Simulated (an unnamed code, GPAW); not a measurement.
**Te2Pt: what the settings do to the optical spectrum**

Settings are changed, step by step, from a base run on Te2Pt. The cell is first relaxed with the unnamed code.

Program: GPAW 26.7.0. Level of theory: DFT, RPBE, plane-wave PAW (GPAW data sets), scalar-relativistic, RPA, optical limit. Results are calculated unless marked as measured.

Report form: the programs' logs are mostly left out.

### Step 1. The starting structure

The cell holds 3 atoms: 1 Pt and 2 Te. Its edges and angles: a = 4.010 Å, b = 4.010 Å, c = 29.001 Å, α = 90.0°, β = 90.0°, γ = 120.0°. It derives from Te2Pt. One layer cut from layered Te2Pt. Vacuum lies along c. The height across the vacuum is the one that the program set for its solve, not the one typed.

### Step 2. Relaxation

Spectra hang on bond lengths, so the cell is first brought to its minimum.

This step: DFT, RPBE, plane-wave PAW, default files, scalar-relativistic, relaxation (unnamed code).

The input, input.yaml:

```yaml
crystal:
  lattice:
    - [4.0100000005, 0.0, 0.0]
    - [-2.0050000002, 3.4727618696, 0.0]
    - [0.0, 0.0, 18.6005]
  atoms:
    - { symbol: Pt, position: [0.3333333333, 0.6666666667, 0.5] }
    - { symbol: Te, position: [0.0, 0.0, 0.56990403] }
    - { symbol: Te, position: [0.6666666667, 0.3333333333, 0.43009597] }
  periodic: [true, true, false]
kpoints:
  mp_grid: { grid: [7, 7, 1] }
scf:
  occupations: { method: fermi_dirac, width: 0.05 }
hamiltonian:
  xc: rpbe
output:
  forces: true
  stress: true
relax:
  f_tol: 0.02
  max_steps: 50
  cell: {}
```

Run with:

```console
> dft run input.yaml --threads 1 --pin off --max-ram 4096MiB --backend cpu --events-out ev --progress --plain --runs-dir out
```

Run time: 30 s. Hardware: 1 thread of Arm Neoverse V1, shared host; peak memory 0.56 GiB.

With the open boundary the program solves in a cell lengthened to 29.0 Å along the normal; volumes below are of that cell.

Step by step:

```csv
step,energy less that of the first step (eV),largest force component (eV/Å),volume (Å³)
1,0.0000,1.3004,403.86
2,-0.0652,0.8717,410.11
3,-0.1518,0.1167,413.04
4,-0.1531,0.0121,413.44
5*,-0.1536,0.0119,413.44
```

Relaxation steps marked * repeat the geometry before them on a plane-wave basis chosen anew for their cell, so energy and pressure can jump there.

The run keeps the 12 symmetry operations that it works with, so distortions that break them were not tested.

```csv
cell as run,before,after,change
a (Å),4.010,4.057,+1.2 %
b (Å),4.010,4.057,+1.2 %
```

The atoms that moved most (Å, along periodic axes as changes of fractional coordinates times the final cell, across vacuum about the mean position):

```csv
atom,dx,dy,dz,length
Te2,0.000,0.000,0.089,0.089
Te3,0.000,0.000,-0.089,0.089
```

Final coordinates:

```xyz
3
Lattice="4.0573 0.0000 0.0000 -2.0286 3.5137 0.0000 0.0000 0.0000 29.0010" Properties=species:S:1:pos:R:3
Pt    0.0000    2.3425    9.3003
Te    0.0000    0.0000   10.6897
Te    2.0286    1.1712    7.9108
```

The relaxation ends with a largest force component of 0.012 eV/Å.

### Step 3. Ground state

First the ground state: is it a metal or has it a gap?

This step: DFT, RPBE, plane-wave PAW (GPAW data sets), scalar-relativistic, ground state (GPAW 26.7.0).

The cell differs from the one that the last finished run ended in (c 29.001 → 18.601 Å).

The input, gs.py:

```python
from ase import Atoms
from ase.dft.bandgap import bandgap
from gpaw import GPAW, PW, FermiDirac

atoms = Atoms(['Pt', 'Te', 'Te'],
              cell=[[4.057287572582, 0.000000000000, 0.000000000000],
                    [-2.028643786291, 3.513714108315, 0.000000000000],
                    [0.000000000000, 0.000000000000, 18.600500000000]],
              scaled_positions=[[0.333333333333, 0.666666666667, 0.500000000000],
                                [0.000000000000, 0.000000000000, 0.574702136300],
                                [0.666666666667, 0.333333333333, 0.425297863700]],
              pbc=[True, True, False])
atoms.calc = GPAW(mode=PW(400), xc='RPBE', kpts={'size': (6, 6, 1), 'gamma': True},
                  occupations=FermiDirac(0.05), maxiter=150, txt='gs.txt')
print('energy (eV)', atoms.get_potential_energy())
print('Fermi level (eV)', atoms.calc.get_fermi_level())
print('valence electrons', atoms.calc.get_number_of_electrons())
print('gap (eV)', bandgap(atoms.calc, output=None)[0])
print('direct gap (eV)', bandgap(atoms.calc, direct=True, output=None)[0])
atoms.calc.write('gs.gpw')
```

Run with:

```console
> OMP_NUM_THREADS=1 python gs.py
```

This step gave:

```
energy                 : -12.67 eV
Fermi energy           : -0.7072 eV
gap on the k-mesh      : 1.001 eV
direct gap on the mesh : 1.191 eV
electrons              : 28
```

There is a gap, 1.00 eV on this mesh (points off the mesh can give less), so no carriers' term is needed.

### Step 4. Bands for the response

The response needs many more empty bands than the density does.

This step: DFT, RPBE, plane-wave PAW (GPAW data sets), scalar-relativistic, bands at fixed density (GPAW 26.7.0).

The input, nscf.py:

```python
from ase.dft.bandgap import bandgap
from gpaw import GPAW, FermiDirac

calc = GPAW('gs.gpw').fixed_density(kpts={'size': (18, 18, 1), 'gamma': True}, nbands=62, convergence={'bands': 56},
                                    occupations=FermiDirac(0.001), txt='nscf.txt')
print('gap (eV)', bandgap(calc, output=None)[0])
print('direct gap (eV)', bandgap(calc, direct=True, output=None)[0])
print('top band over the Fermi level (eV)', min(calc.get_eigenvalues(kpt=k)[55] for k in range(len(calc.get_ibz_k_points()))) - calc.get_fermi_level())
calc.write('full.gpw', mode='all')
```

Run with:

```console
> OMP_NUM_THREADS=1 python nscf.py
```

Read-outs, printed or worked out from the files:

| Item | Value |
| --- | --- |
| gap on the k-mesh | 0.7740 eV |
| direct gap on the mesh | 1.003 eV |

### Step 5. Dielectric function, RPA

Local fields let the induced charge screen the field inside the cell, which as a rule lowers ε, most along directions where the density is uneven.

This step: DFT, RPBE, plane-wave PAW (GPAW data sets), scalar-relativistic, RPA, optical limit (GPAW 26.7.0).

The input, df.py:

```python
from gpaw.response.df import DielectricFunction

df = DielectricFunction('full.gpw', frequencies={'type': 'nonlinear', 'domega0': 0.03, 'omega2': 8},
                        ecut=50,
                        eta=0.1,
                        nbands=56,
                        truncation='2D',
                        txt='df.txt')
for direction in ['x', 'z']:
    df.get_polarizability(xc='RPA', direction=direction, filename=f'df_{direction}.csv')
```

Run with:

```console
> OMP_NUM_THREADS=1 python df.py
```

This step gave:

| Property | Result |
| --- | --- |
| static polarisability along x | 10.34 Å |
| strongest absorbance peak | 5.203 eV |
| peak absorbance | 16.61 % |

The absorbance of the free sheet, E ∥ x has structure finer than the step of the table below, so its rows give means over 0.5 eV, whole bins alone (the curve runs from 0 to 17.0 eV). Peaks (eV: height): 1.45: 11.7, 2.24: 10.5, 3.38: 10.9, 5.22: 16.6, 9.96: 8.63.

Values under the direct gap are tails of Lorentzian lines. Absorbance of the free sheet, E ∥ x against photon energy; means over each step:

photon energy (eV), absorbance of the free sheet, E ∥ x (%) and a bar:
```
      0.5        0.2 
      1.0        4.7 #########
      1.5       10.3 ####################
      2.0        9.2 ##################
      2.5        9.7 ###################
      3.0        8.5 ################
      3.5        8.5 #################
      4.0        5.5 ###########
      4.5        8.6 #################
      5.0       13.9 ###########################
      5.5       15.2 ##############################
      6.0       12.2 ########################
      6.5        7.2 ##############
      7.0        5.7 ###########
      7.5        4.4 ########
      8.0        4.6 #########
      8.5        5.9 ###########
      9.0        6.4 ############
      9.5        7.0 ##############
     10.0        8.1 ################
     10.5        7.0 ##############
     11.0        6.9 #############
     11.5        5.8 ###########
     12.0        5.2 ##########
     12.5        4.8 #########
     13.0        5.0 ##########
     13.5        5.3 ##########
     14.0        4.6 #########
     14.5        4.5 ########
     15.0        4.0 ########
     15.5        3.9 #######
     16.0        3.5 #######
     16.5        3.1 ######
```

### Step 6. Scissors of 0.5 eV

A scissors shift moves all empty bands up rigidly, as a cheap stand-in for the quasiparticle correction.

df.py, as its differences from that of step 5:

```diff
@@ -7,4 +7,5 @@
                         truncation='2D',
+                        eshift=0.5,
                         txt='df.txt')
-for direction in ['x', 'z']:
+for direction in ['x']:
     df.get_polarizability(xc='RPA', direction=direction, filename=f'df_{direction}.csv')
```

Run with:

```console
> OMP_NUM_THREADS=1 python df.py
```

Numbers from this step:

- static polarisability along x: 8.255 Å
- strongest absorbance peak: 5.701 eV
- peak absorbance: 18.03 %

The absorbance of the free sheet has structure finer than the step of the table below, so its rows give means over 0.5 eV, whole bins alone (the curve runs from 0 to 17.0 eV). Peaks (eV: height): base run 1.45: 11.7, 2.24: 10.5, 3.38: 10.9, 5.22: 16.6, 9.96: 8.63; scissors of 0.5 eV 1.95: 15.2, 2.74: 12.7, 3.89: 12.5, 5.71: 18.0, 10.45: 9.05.

The runs together. Table of absorbance of the free sheet by photon energy; means over each step:

```csv
photon energy (eV),base run (%),scissors of 0.5 eV (%)
0.5,0.234,0.0673
1.0,4.68,0.495
1.5,10.3,6.73
2.0,9.24,13.5
2.5,9.69,11.4
3.0,8.47,11.6
3.5,8.48,9.89
4.0,5.48,9.73
4.5,8.57,6.20
5.0,13.9,9.49
5.5,15.2,15.1
6.0,12.2,16.5
6.5,7.16,13.1
7.0,5.67,7.72
7.5,4.36,6.08
8.0,4.61,4.67
8.5,5.92,4.91
9.0,6.39,6.28
9.5,7.01,6.75
10.0,8.15,7.38
10.5,7.01,8.55
11.0,6.95,7.35
11.5,5.77,7.27
12.0,5.15,6.04
12.5,4.76,5.38
13.0,5.04,4.96
13.5,5.32,5.25
14.0,4.59,5.54
14.5,4.45,4.79
15.0,4.01,4.63
15.5,3.91,4.16
16.0,3.52,4.06
16.5,3.12,3.66
```

The static polarisability goes from 10.3 to 8.26 Å and the strongest peak goes from 5.20 to 5.70 eV.

### Step 7. Fewer bands

How many empty bands does the window need?

df.py, as its differences from that of step 6:

```diff
@@ -5,5 +5,4 @@
                         eta=0.1,
-                        nbands=56,
+                        nbands=28,
                         truncation='2D',
-                        eshift=0.5,
                         txt='df.txt')
```

Run with:

```console
> OMP_NUM_THREADS=1 python df.py
```

This step gave:

* static polarisability along x: 10.18 Å
* strongest absorbance peak: 5.206 eV
* peak absorbance: 16.52 %

The runs together. Absorbance of the free sheet against photon energy; read off at these points:

```csv
photon energy (eV),base run (%),fewer bands (%)
0.00,0,0
0.50,0.175,0.173
1.00,4.60,4.55
1.50,11.2,11.1
1.80,11.0,10.8
2.00,7.65,7.56
2.24,10.5,10.3
2.50,9.14,9.10
3.00,8.20,8.23
3.38,10.8,10.9
3.50,8.80,9.03
4.00,5.34,5.40
4.50,8.79,8.82
5.00,14.5,14.4
5.22,16.6,16.5
5.50,15.7,15.8
6.00,12.2,12.4
6.50,6.49,-
7.00,5.37,-
7.50,4.23,-
8.00,4.50,-
8.50,5.86,-
9.00,6.21,-
9.50,6.86,-
10.00,8.52,-
10.50,6.68,-
11.00,7.26,-
11.50,5.82,-
12.00,5.13,-
12.50,4.67,-
13.00,4.98,-
13.50,5.28,-
14.00,4.42,-
14.50,4.50,-
15.00,3.99,-
15.50,3.87,-
16.00,3.44,-
16.50,3.14,-
```

The static polarisability goes from 10.3 to 10.2 Å.

### Step 8. A changed input

In this try the input is made faulty on purpose, to show what that does.

df.py, as its differences from that of step 7:

```diff
@@ -3,5 +3,5 @@
 df = DielectricFunction('full.gpw', frequencies={'type': 'nonlinear', 'domega0': 0.03, 'omega2': 8},
-                        ecut=50,
+                        ecut=1,
                         eta=0.1,
-                        nbands=28,
+                        nbands=56,
                         truncation='2D',
```

Run with:

```console
> OMP_NUM_THREADS=1 python df.py
```

The run finished. A setting was moved off its sound value on purpose, so it serves as a test and not as the result.

The fault put into the input: a local-field cutoff so low that hardly any G vector is left.

The base run's input doesn't have this fault.

The static polarisability goes from 10.3 to 11.9 Å and the strongest peak goes from 5.20 to 5.17 eV.

The absorbance of the free sheet has structure finer than the step of the table below, so its rows give means over 0.5 eV, whole bins alone (the curve runs from 0 to 17.0 eV). Peaks (eV: height): sound run 1.45: 11.7, 2.24: 10.5, 3.38: 10.9, 5.22: 16.6, 9.96: 8.63; this run 1.45: 13.7, 2.24: 12.3, 3.34: 10.6, 5.17: 17.5, 9.89: 10.5.

The runs together. The absorbance of the free sheet by photon energy; means over each step:

```csv
photon energy (eV),sound run (%),this run (%)
0.5,0.234,0.278
1.0,4.68,5.51
1.5,10.3,12.2
2.0,9.24,11.0
2.5,9.69,11.0
3.0,8.47,8.94
3.5,8.48,7.93
4.0,5.48,5.31
4.5,8.57,9.09
5.0,13.9,15.1
5.5,15.2,14.8
6.0,12.2,10.8
6.5,7.16,6.66
7.0,5.67,5.85
7.5,4.36,4.85
8.0,4.61,5.70
8.5,5.92,7.64
9.0,6.39,7.85
9.5,7.01,8.74
10.0,8.15,9.68
10.5,7.01,7.80
11.0,6.95,7.73
11.5,5.77,6.74
12.0,5.15,6.27
12.5,4.76,6.02
13.0,5.04,5.32
13.5,5.32,4.45
14.0,4.59,3.58
14.5,4.45,3.67
15.0,4.01,3.38
15.5,3.91,3.03
16.0,3.52,2.70
16.5,3.12,2.54
```

### Step 9. Local-field cutoff, 15 eV

Local fields come from the short-wavelength part of the response; the cutoff sets how many plane waves describe it.

The input, df.py:

```python
from gpaw.response.df import DielectricFunction

df = DielectricFunction('full.gpw', frequencies={'type': 'nonlinear', 'domega0': 0.03, 'omega2': 8},
                        ecut=15,
                        eta=0.1,
                        nbands=56,
                        truncation='2D',
                        txt='df.txt')
for direction in ['z']:
    df.get_polarizability(xc='RPA', direction=direction, filename=f'df_{direction}.csv')
```

Run with:

```console
> OMP_NUM_THREADS=1 python df.py
```

The local-field cutoff is low, so local fields may not be converged.

The Im polarisability per area has structure finer than the step of the table below, so its rows give means over 0.5 eV, whole bins alone (the curve runs from 0 to 17.0 eV). Peaks (eV: height): base run 4.65: 0.163, 11.33: 0.333, 16.13: 0.600; local-field cutoff, 15 eV 4.65: 0.160, 11.33: 0.311, 16.03: 0.614.

The runs together. Im polarisability per area against photon energy; means over each step:

```csv
photon energy (eV),base run (Å),"local-field cutoff, 15 eV (Å)"
0.5,6.4e-4,6.5e-4
1.0,0.00184,0.00188
1.5,0.00800,0.00834
2.0,0.0272,0.0282
2.5,0.0274,0.0272
3.0,0.0314,0.0322
3.5,0.0509,0.0503
4.0,0.0450,0.0451
4.5,0.123,0.123
5.0,0.103,0.101
5.5,0.0899,0.0894
6.0,0.120,0.118
6.5,0.121,0.121
7.0,0.114,0.121
7.5,0.137,0.145
8.0,0.127,0.112
8.5,0.153,0.134
9.0,0.178,0.159
9.5,0.198,0.178
10.0,0.193,0.174
10.5,0.223,0.210
11.0,0.284,0.267
11.5,0.309,0.284
12.0,0.263,0.240
12.5,0.290,0.246
13.0,0.262,0.210
13.5,0.229,0.219
14.0,0.278,0.274
14.5,0.324,0.330
15.0,0.409,0.415
15.5,0.479,0.480
16.0,0.563,0.579
16.5,0.512,0.524
```

### Step 10. Result

Missteps, static runs and runs along another axis are left out of this table.

Results by setting:

```csv
no.,run,static polarisability along x (Å)
1,"dielectric function, RPA",10.34
2,scissors of 0.5 eV,8.255
3,fewer bands,10.18
```

### Step 11. Outcome

| Quantity | Value |
| --- | --- |
| static polarisability along x | 10.3 Å |
| strongest absorbance peak | 5.20 eV |
| peak absorbance | 16.6 % |

The static polarisability, missteps apart, moves most in “scissors of 0.5 eV” (-20 %) and “fewer bands” (-2 %). In the base run the highest peak of the absorbance is 16.6 % of normally incident light, at 5.20 eV (E ∥ x, up to 17 eV). Across the runs of step 10 the static polarisability along x runs from 8.26 Å (scissors of 0.5 eV) to 10.3 Å (dielectric function, RPA). Excitons and phonon-assisted transitions are missing; RPBE gaps are as a rule too small, which pulls the onset down and the polarisability up. Spin-orbit coupling is left out although heavy atoms are present. The sum runs over mesh points, so small or evenly spaced maxima can still be ripples of the mesh. The curves end at 17 eV, about where the summed bands run out. GPAW gives the polarisability directly, with the Coulomb interaction cut off across the sheet. In this version of GPAW the matrix elements of the optical limit are incomplete, which can lower ε − 1 by up to a tenth where first-row anions or d states rule, and shift it by more in d metals.

[Machine, clock and banner lines and Python warnings are left out of the logs.]

[Logs are printed without paths, hosts, clocks, repeated set-up lines and the standing remarks that a program may print on its own settings, such as how far it seeks lower states.]

[Hosts, paths, dates, database ids (printed as entryN), source tags and the programs' standing remarks are cut or masked in the printed files.]
